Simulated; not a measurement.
# C_Si (site 1) in SiC (P6_3mc), charge −2

Wanted: the geometry of C_Si (site 1) at charge −2 in SiC (P6_3mc), and the states that it brings. We take a cell of 108 host atoms with 1 Si taken out and 1 C put in.

Program: an electronic-structure code. Level of theory: plane-wave PAW DFT, r2SCAN; relaxation and single points of a defect supercell at fixed charge in a uniform background. Results are calculated unless marked as measured.

### 1. Set-up

The cell holds 108 atoms: 53 Si and 55 C. Its edges and angles: a = 9.236 Å, b = 9.236 Å, c = 15.108 Å, α = 90.0°, β = 90.0°, γ = 120.0°. It derives from SiC (space group P6_3mc). Nearest the centre at fractional (0.667, 0.667, 0.500): C101 at 0.00 Å, C71 at 1.89 Å, C107 at 1.89 Å, C59 at 1.89 Å, C104 at 1.89 Å, Si77 at 3.08 Å, Si53 at 3.08 Å, Si5 at 3.08 Å. The cell carries charge −2.

Known beforehand: the electronic dielectric constant, (7.09, 7.09, 7.35), and the static one, (10.43, 10.43, 10.95), computed on the host (DFPT, PBEsol, on the r2SCAN cell), and a cell off the functional's own equilibrium shifts the ionic part.

The cell's shortest repeat is 9.2 Å.

### 2. Relaxation, r2SCAN

Each atom starts 0.05 Å or so off its site in a random direction: a symmetric start keeps its symmetry, and would miss off-centre moves and Jahn–Teller distortions. Forces are taken at one point at (¼, ¼, ¼). The cell holds 2 electrons more than the neutral one, with a uniform background that keeps it neutral on the whole.

Input file qm2.relax/input.yaml:

```yaml
crystal:
  lattice:
    - [3.07866498, 0.0, 0.0]
    - [-1.53933249, 2.66620208, 0.0]
    - [0.0, 0.0, 15.1078644]
  atoms:
    - { symbol: Si, position: [0.33333333, 0.66666667, 0.8329854] }
    - { symbol: Si, position: [0.66666667, 0.33333333, 0.3329854] }
    - { symbol: Si, position: [0.66666667, 0.33333333, 0.66650102] }
    - { symbol: Si, position: [0.33333333, 0.66666667, 0.16650102] }
    - { symbol: Si, position: [0.0, 0.0, 0.49972248] }
    - { symbol: Si, position: [0.0, 0.0, 0.99972248] }
    - { symbol: C, position: [0.0, 0.0, 0.87436694] }
    - { symbol: C, position: [0.0, 0.0, 0.37436694] }
    - { symbol: C, position: [0.33333333, 0.66666667, 0.70799668] }
    - { symbol: C, position: [0.66666667, 0.33333333, 0.20799668] }
    - { symbol: C, position: [0.66666667, 0.33333333, 0.54152848] }
    - { symbol: C, position: [0.33333333, 0.66666667, 0.04152848] }
  supercell: [3, 3, 1]
  defects: [{ substitution: { at: 100, symbol: C } }]
total_charge: -2
basis:
  ecutwfc: 500
  xc_grid: 2
hamiltonian:
  xc: r2scan
  pseudopotentials: { kind: paw, paw: { folder: soft_1 } }
kpoints:
  mp_grid: { grid: [1, 1, 1], shift: [0.25, 0.25, 0.25] }
scf:
  occupations: { method: fixed }
  max_iter: 60
output:
  forces: true
  charged_corrections:
    epsilon: [7.09, 7.09, 7.35]
    static_epsilon: [10.43, 10.43, 10.95]
relax:
  f_tol: 0.02
  max_steps: 80
  random_displacement: { amplitude: 0.05, seed: 2834 }
checkpoint:
  write: "../qm2.relax.run"
  compress: false
  write_wavefunctions: true
  write_every: 100000
```

Run with:

```
> dft run input.yaml --threads 4 --pin off --max-ram 15073MiB --backend cpu --events-out ev --progress --plain --runs-dir out
```

Numbers of over 12 decimals in the logs are rounded to 6 here.

Log:

```text
[... repeated set-up lines and file paths are left out, and long positions are rounded to six places ...]
Engine: dft, aarch64-unknown-linux-gnu
Pseudopotentials: kind: paw
Pseudopotential: Si, paw, valence charge 4, recommended cutoff 500 eV (meta_gga), soft_1/Si.paw
Pseudopotential: C, paw, valence charge 4, recommended cutoff 500 eV (meta_gga), soft_1/C.paw
Functional definition: r2SCAN
  parameter k0 = 0.174
  parameter k1 = 0.065
  parameter a1 = 4.9479
  exchange = r2scan_x(k0 = k0, k1 = k1, a1 = a1)
  correlation = r2scan_c
Crystal: 108 atoms, lattice volume = 1116.095 Å³
Basis set: ecut = 500 eV, 28399 PW (Γ), exchange–correlation on 144×144×240 points (8 copies of the dense FFT grid, shifted against one another)
Bands: 325, of which v1, the nominal top of the filled ones, is band 217 counted from 1 (216 counted from 0)
Symmetry: 1 space group operations
k-points: 1
Non-local potential: Si, projectors of the file, l = 0: 2, l = 1: 2, l = 2: 1
Non-local potential: C, projectors of the file, l = 0: 2, l = 1: 2, l = 2: 1
PAW form: soft (Blöchl's): semilocal exchange-correlation on the pseudo side does not see the compensation charge
PAW frozen core: Si, regenerated for the run's functional (the file was generated under x = pbe(κ = 0.804, μ = 0.219515), c = pbe(β = 0.066725))
PAW frozen core: C, regenerated for the run's functional (the file was generated under x = pbe(κ = 0.804, μ = 0.219515), c = pbe(β = 0.066725))
PAW one-centre angular grid: Si, 302 points (default); XC on 160 Gauss nodes
PAW one-centre angular grid: C, 302 points (default); XC on 219 of its mesh's 2255 points in the sphere
Initial density: superposition of atomic densities (chi_scale 0.1, normalization cell, long waves kept (reshape's long-wave potential 0.26 eV rms))
Initial wavefunctions: pseudopotential atomic-orbital guess
Functional: x = r2scan, c = r2scan; τ floored in thin density (d = 2e-4 eV/Å³)
SCF iter   1: F=—  HF=-47771.209778 eV  |F-HF|=—  |Δ(HF+E_count)|=         —  Δρ=1.30e-1  dr2=2.36e2  dr2_τ=2.69e1  ethr=3.10e-3  ⟨swp⟩=5.0  Hψ=1111  notcnv=0  defer=104
preconditioner: auto → Resta (q_TF=auto, 2.331 Å⁻¹)  ε∞=3.9  [insulator: Δε(μ)=0.033 eV  Ē_g=13.608 eV  n_scr=244 (ndim 8)  ℏωp=23.2 eV  f_vac=0.000  ε∞_Penn≈3.9]
SCF iter   2: F=—  HF=-47714.562893 eV  |F-HF|=—  |Δ(HF+E_count)|=    5.66e1  Δρ=4.86e-2  dr2=2.62e1  dr2_τ=2.74e0  ethr=3.10e-3  ⟨swp⟩=3.0  Hψ=681  notcnv=0  defer=105
SCF iter   3: F=—  HF=-47716.261437 eV  |F-HF|=—  |Δ(HF+E_count)|=    1.70e0  Δρ=2.01e-2  dr2=9.42e0  dr2_τ=1.49e-1  ethr=3.10e-3  ⟨swp⟩=3.0  Hψ=505  notcnv=0  defer=104
SCF iter   4: F=—  HF=-47716.286949 eV  |F-HF|=—  |Δ(HF+E_count)|=   2.55e-2  Δρ=9.86e-3  dr2=3.59e0  dr2_τ=3.99e-2  ethr=2.17e-3  ⟨swp⟩=3.0  Hψ=640  notcnv=0  defer=105
SCF iter   5: F=—  HF=-47716.155945 eV  |F-HF|=—  |Δ(HF+E_count)|=   1.31e-1  Δρ=4.86e-3  dr2=8.21e-1  dr2_τ=1.29e-2  ethr=8.26e-4  ⟨swp⟩=2.0  Hψ=225  notcnv=0  defer=106
SCF iter   6: F=—  HF=-47716.121996 eV  |F-HF|=—  |Δ(HF+E_count)|=   3.39e-2  Δρ=1.08e-3  dr2=1.64e-2  dr2_τ=6.01e-4  ethr=1.89e-4  ⟨swp⟩=3.0  Hψ=388  notcnv=0  defer=106
SCF iter   7: F=—  HF=-47716.126224 eV  |F-HF|=—  |Δ(HF+E_count)|=   4.23e-3  Δρ=4.59e-4  dr2=2.32e-2  dr2_τ=1.19e-4  ethr=3.77e-6  ⟨swp⟩=3.0  Hψ=430  notcnv=0  defer=106
SCF iter   8: F=—  HF=-47716.125220 eV  |F-HF|=—  |Δ(HF+E_count)|=   1.00e-3  Δρ=1.41e-4  dr2=5.50e-4  dr2_τ=1.35e-5  ethr=3.77e-6  ⟨swp⟩=2.0  Hψ=335  notcnv=0  defer=106
SCF iter   9: F=—  HF=-47716.124707 eV  |F-HF|=—  |Δ(HF+E_count)|=   5.13e-4  Δρ=4.49e-5  dr2=3.52e-5  dr2_τ=1.07e-6  ethr=1.27e-7  ⟨swp⟩=2.0  Hψ=345  notcnv=0  defer=106
SCF iter  10: F=—  HF=-47716.124709 eV  |F-HF|=—  |Δ(HF+E_count)|=   2.01e-6  Δρ=1.51e-5  dr2=1.29e-5  dr2_τ=1.65e-7  ethr=2.30e-9  ⟨swp⟩=5.0  Hψ=1091  notcnv=0
SCF iter  11: F=-47716.124709 eV  HF=-47716.124709 eV  |F-HF|=2.23e-7  |Δ(HF+E_count)|=   3.20e-7  Δρ=3.57e-6  dr2=3.56e-7  dr2_τ=1.81e-8  ethr=2.30e-9  ⟨swp⟩=4.0  Hψ=764  notcnv=0
SCF 1 converged in 11 iterations: F = -47716.124709 eV  dr2 = 3.56e-7
  greatest PAW one-centre occupation: 0.670 electrons in one spin orbital (limit 2), on the C atom at site 20 (counted from 0), in its partial waves of l = 0
relax step   1: F+E_penalty+E_count = -47716.12470894 eV  Δ(F+E_penalty+E_count) = +0.000e0 eV  max|allowed force component| = 2.673e0 eV/Å  Δτ_max = 0.0000 Å  (11 SCF iters, dr2 threshold 1.00e-5 eV, accepted)
[... the SCF cycles and remarks between the steps are left out from here to the last step ...]
relax step   2: F+E_penalty+E_count = -47719.48965660 eV  Δ(F+E_penalty+E_count) = -3.365e0 eV  max|allowed force component| = 1.683e0 eV/Å  Δτ_max = 0.1275 Å  (7 SCF iters, dr2 threshold 1.00e-4 eV, accepted)
relax step   3: F+E_penalty+E_count = -47720.57936645 eV  Δ(F+E_penalty+E_count) = -1.090e0 eV  max|allowed force component| = 1.934e-1 eV/Å  Δτ_max = 0.1047 Å  (7 SCF iters, dr2 threshold 1.00e-4 eV, accepted)
relax step   4: F+E_penalty+E_count = -47720.58994367 eV  Δ(F+E_penalty+E_count) = -1.058e-2 eV  max|allowed force component| = 1.696e-1 eV/Å  Δτ_max = 0.0196 Å  (6 SCF iters, dr2 threshold 2.34e-6 eV, accepted)
relax step   5: F+E_penalty+E_count = -47720.60025641 eV  Δ(F+E_penalty+E_count) = -1.031e-2 eV  max|allowed force component| = 3.348e-2 eV/Å  Δτ_max = 0.0087 Å  (6 SCF iters, dr2 threshold 1.80e-6 eV, accepted)
relax step   6: F+E_penalty+E_count = -47720.60172760 eV  Δ(F+E_penalty+E_count) = -1.471e-3 eV  max|allowed force component| = 2.068e-2 eV/Å  Δτ_max = 0.0023 Å  (6 SCF iters, accepted)
relax step   7: F+E_penalty+E_count = -47720.60220136 eV  Δ(F+E_penalty+E_count) = -4.738e-4 eV  max|allowed force component| = 2.307e-2 eV/Å  Δτ_max = 0.0053 Å  (6 SCF iters, accepted)
SCF iter   1: F=—  HF=-47720.602983 eV  |F-HF|=—  |Δ(HF+E_count)|=         —  Δρ=1.40e-4  dr2=2.55e-4  dr2_τ=2.71e-4  ethr=9.47e-7  ⟨swp⟩=5.0  Hψ=748  notcnv=0  defer=106
SCF iter   2: F=—  HF=-47720.602950 eV  |F-HF|=—  |Δ(HF+E_count)|=   3.30e-5  Δρ=7.75e-5  dr2=8.52e-5  dr2_τ=4.58e-7  ethr=5.87e-8  ⟨swp⟩=2.0  Hψ=496  notcnv=0  defer=105
SCF iter   3: F=—  HF=-47720.602497 eV  |F-HF|=—  |Δ(HF+E_count)|=   4.53e-4  Δρ=3.42e-5  dr2=1.53e-4  dr2_τ=4.01e-7  ethr=1.96e-8  ⟨swp⟩=2.0  Hψ=344  notcnv=0  defer=104
SCF iter   4: F=—  HF=-47720.602487 eV  |F-HF|=—  |Δ(HF+E_count)|=   9.15e-6  Δρ=9.22e-6  dr2=8.66e-7  dr2_τ=4.49e-8  ethr=1.96e-8  ⟨swp⟩=2.0  Hψ=281  notcnv=0  defer=104
SCF iter   5: F=—  HF=-47720.602488 eV  |F-HF|=—  |Δ(HF+E_count)|=   2.41e-7  Δρ=3.32e-6  dr2=1.07e-7  dr2_τ=3.17e-9  ethr=2.00e-10  ⟨swp⟩=2.0  Hψ=384  notcnv=0  defer=104
SCF iter   6: F=-47720.602488 eV  HF=-47720.602488 eV  |F-HF|=5.05e-9  |Δ(HF+E_count)|=   4.40e-8  Δρ=5.94e-7  dr2=8.60e-9  dr2_τ=5.57e-10  ethr=2.30e-11  ⟨swp⟩=4.0  Hψ=926  notcnv=0
SCF 8 converged in 6 iterations: F = -47720.602488 eV  dr2 = 8.60e-9
relax step   8: F+E_penalty+E_count = -47720.60248771 eV  Δ(F+E_penalty+E_count) = -2.864e-4 eV  max|allowed force component| = 4.673e-3 eV/Å  Δτ_max = 0.0015 Å  (6 SCF iters, accepted)
NSCF: frozen V_eff on 1 k-points
the band table was solved once a step of the walk had ended and its energy, with any forces and stress, was formed, with the checks that follow a solve (1749 applications of the Hamiltonian). They found nothing against the state; [...]
iter 1 solved again at ethr=2.02e-12 eV; its pass at ethr=3.10e-3 eV (dr2=8.75e-9 eV) is discarded
SCF iter   1: F=—  HF=-47720.602488 eV  |F-HF|=—  |Δ(HF+E_count)|=         —  Δρ=5.95e-7  dr2=8.63e-9  dr2_τ=5.57e-10  ethr=2.02e-12  ⟨swp⟩=2.0  Hψ=1118  notcnv=0
SCF iter   2: F=-47720.602488 eV  HF=-47720.602488 eV  |F-HF|=1.96e-10  |Δ(HF+E_count)|=  1.24e-10  Δρ=3.05e-7  dr2=1.17e-9  dr2_τ=4.61e-11  ethr=1.99e-12  ⟨swp⟩=3.0  Hψ=669  notcnv=0
SCF 9 converged in 2 iterations: F = -47720.602488 eV  dr2 = 1.17e-9
NSCF: frozen V_eff on 1 k-points
the band table was solved once a step of the walk had ended and its energy, with any forces and stress, was formed, with the checks that follow a solve (1047 applications of the Hamiltonian). They found nothing against the state; [...]
SCF converged after 2 iterations
Free energy (F): -47720.602488 eV
Harris-Foulkes:  -47720.602488 eV  (|F-HF|=1.96e-10)
Internal energy: -47720.602488 eV  (E = F + TS)
E sigma→0 (E₀):  -47720.602488 eV
Fermi energy:    12.073531 eV
--- Per-component energies (eV) ---
  E_band       = 1345.137018
  E_kinetic    = 7257.476688
  E_local      = -5221.113592  (includes V_loc(G=0)·N_el)
  E_nonlocal   = 2383.113739
  E_hartree    = 1763.055412
  E_xc         = -5481.592773
  E_vxc        = -6390.379045  (∫ρ·V_xc dr)
  E_paw        = -33056.023998  (= ΣΔE_a)
  E_vpaw       = -508.965612  (= ΣTr[D̂ρ^β])
  E_aug_tail   = 0.000794  (compensation charges beyond the density's cutoff)
  E_vtau       = 298.893190  (kinetic-family band-sum trace: ∫τ·v_τ [+ j·A + Jᵃ·Aᵃ] dr)
  E_ewald      = -15360.105240
  E_core_change = -5.413518  (= ΣΔE_core)
  E_smearing   = -0.000000  (= −TS)
  E_closure    = 0.000000  (closes the sum)
  E_deformation_potential = -35.931450  (in the stress; not in F)
  Σ components = -47720.602488   (vs F -47720.602488, Δ=0.00e0)
--- Forces (eV/Å), atoms counted from 1 ---
  atom   1  Si     0.00157241    -0.00081847    -0.00004396
  atom   2  Si    -0.00165585     0.00040063     0.00046514
  [... 2 atoms left out ...]
  atom   5  Si    -0.00177186     0.00078826    -0.00229638
  [... 47 atoms left out ...]
  atom  53  Si    -0.00241669     0.00040678    -0.00186795
  [... 5 atoms left out ...]
  atom  59  C     -0.00020421     0.00050672    -0.00005719
  [... 5 atoms left out ...]
  atom  65  Si    -0.00083750    -0.00217202    -0.00097587
  [... 5 atoms left out ...]
  atom  71  C      0.00333523     0.00137601    -0.00119532
  [... 5 atoms left out ...]
  atom  77  Si     0.00080307     0.00104738    -0.00100593
  [... 11 atoms left out ...]
  atom  89  Si     0.00010440     0.00119070     0.00033391
  [... 11 atoms left out ...]
  atom 101  C     -0.00337481    -0.00090351    -0.00117029
  [... 2 atoms left out ...]
  atom 104  C     -0.00259310    -0.00119408    -0.00135650
  [... 2 atoms left out ...]
  atom 107  C      0.00063838    -0.00006420     0.00214827
  [... 1 atom left out ...]
  max |Σ_I F_I| component: 5.39e-2 eV/Å
--- Charged-cell corrections in eV (Makov–Payne, q = -2.000 e, ε = [10.430, 10.430, 10.950]) ---
  F (periodic)     = -47720.602488  (uncorrected; the corrections below are reported, never added to it)
  E_corr1          = +0.666091  (monopole, q²α_M/2ε̄L, of the cell on which ε is isotropic)
  F Makov-Payne    = -47719.936397  (F + E_corr1; no measured alignment; for a localised charge, not one spread in a band: unchecked)
  no potential alignment in this run, which stands beside a crystal: run the host's input off dft write-host-input, and read the two finished runs by dft place-levels (neither reads a slab, a wire or a sheet, whose cell leaves a vacuum)
--- Band table (eV) ---
  k-point 0: bands = ["-6.6941", "-6.3623", "-6.1395", "-6.0168", [... 317 left out ...] "17.9732", "18.0040", "18.0296", "18.0706"]
--- Relaxed structure (8 steps of the walk, 8 accepted, 0 SCFs on fresh bases) ---
  F+E_penalty+E_count = -47720.60248771 eV   max|allowed force component| = 4.673e-3 eV/Å
  atoms:
    - { symbol: Si, position: [0.109074, 0.218059, 0.832821] }
    - { symbol: Si, position: [0.223089, 0.115608, 0.333378] }
    [... 2 atoms left out ...]
    - { symbol: Si, position: [-0.004743, -0.000427, 0.499435] }
    [... 47 atoms left out ...]
    - { symbol: Si, position: [0.335902, 0.340366, 0.499526] }
    [... 5 atoms left out ...]
    - { symbol: C, position: [0.567106, 0.468985, 0.537256] }
    [... 5 atoms left out ...]
    - { symbol: Si, position: [0.335963, 0.667338, 0.499286] }
    [... 5 atoms left out ...]
    - { symbol: C, position: [0.566659, 0.767968, 0.537618] }
    [... 5 atoms left out ...]
    - { symbol: Si, position: [0.668190, -0.000281, 0.499211] }
    [... 11 atoms left out ...]
    - { symbol: Si, position: [0.668875, 0.340274, 0.499537] }
    [... 11 atoms left out ...]
    - { symbol: C, position: [0.666980, 0.669776, 0.499640] }
    [... 2 atoms left out ...]
    - { symbol: C, position: [0.667292, 0.671573, 0.388053] }
    [... 2 atoms left out ...]
    - { symbol: C, position: [0.865046, 0.767270, 0.537233] }
    [... 1 atom left out ...]
```

The job ended after 4.1 min (4 threads of Arm Neoverse V2, shared host; peak memory 3 GiB).

Step by step:

| step | energy less that of the first step (eV) | largest force component (eV/Å) |
| --- | --- | --- |
| 1 | 0.0000 | 2.6729 |
| 2 | -3.3649 | 1.6829 |
| 3 | -4.4547 | 0.1934 |
| 4 | -4.4652 | 0.1696 |
| 5 | -4.4755 | 0.0335 |
| 6 | -4.4770 | 0.0207 |
| 7 | -4.4775 | 0.0231 |
| 8 | -4.4778 | 0.0047 |

The atoms that moved most (Å, from the sites as typed, ahead of the random displacement, the mean shift of all atoms taken out):

| atom | dx | dy | dz | length |
| --- | --- | --- | --- | --- |
| C104 | -0.012 | 0.036 | 0.204 | 0.207 |
| C59 | -0.001 | 0.193 | -0.068 | 0.205 |
| C107 | -0.166 | -0.087 | -0.068 | 0.200 |
| C71 | 0.153 | -0.081 | -0.062 | 0.184 |
| Si50 | -0.005 | 0.046 | 0.050 | 0.068 |
| Si98 | -0.018 | 0.022 | 0.052 | 0.059 |
| Si62 | 0.003 | 0.026 | 0.051 | 0.058 |
| Si99 | -0.032 | -0.024 | -0.036 | 0.055 |

The largest force component ends at 0.0047 eV/Å, within the tolerance of 0.02 eV/Å. The energy fell by 4.48 eV, counted from the randomly displaced start.

Neighbours of C101 at the end:

| atom | distance (Å) |
| --- | --- |
| C107 | 1.683 |
| C104 | 1.686 |
| C71 | 1.688 |
| C59 | 1.704 |
| Si50 | 3.024 |
| Si63 | 3.029 |
| Si99 | 3.031 |
| Si98 | 3.032 |
| Si62 | 3.035 |
| Si5 | 3.039 |
| Si77 | 3.042 |
| Si29 | 3.044 |
| Si65 | 3.046 |
| Si53 | 3.050 |
| Si51 | 3.051 |
| Si89 | 3.052 |

Among the atoms that came to bonding distance: C59–C101 1.70 Å (from 1.89); C71–C101 1.69 Å (from 1.89); C104–C101 1.69 Å (from 1.89).

(Part 1 of 2 ends here.)

[Logs are printed without paths, hosts, clocks, repeated set-up lines and the standing remarks that a program may print on its own settings, such as how far it seeks lower states.]

[Hosts, paths, dates, database ids (printed as entryN), source tags and the programs' standing remarks are cut or masked in the printed files.]

[A defect's name tells the site on which it was built; relaxed atoms can leave that site.]

[For some hosts the program warned that the k-mesh of the response run may be too coarse for force constants and the static dielectric constant; such warnings are not shown here.]
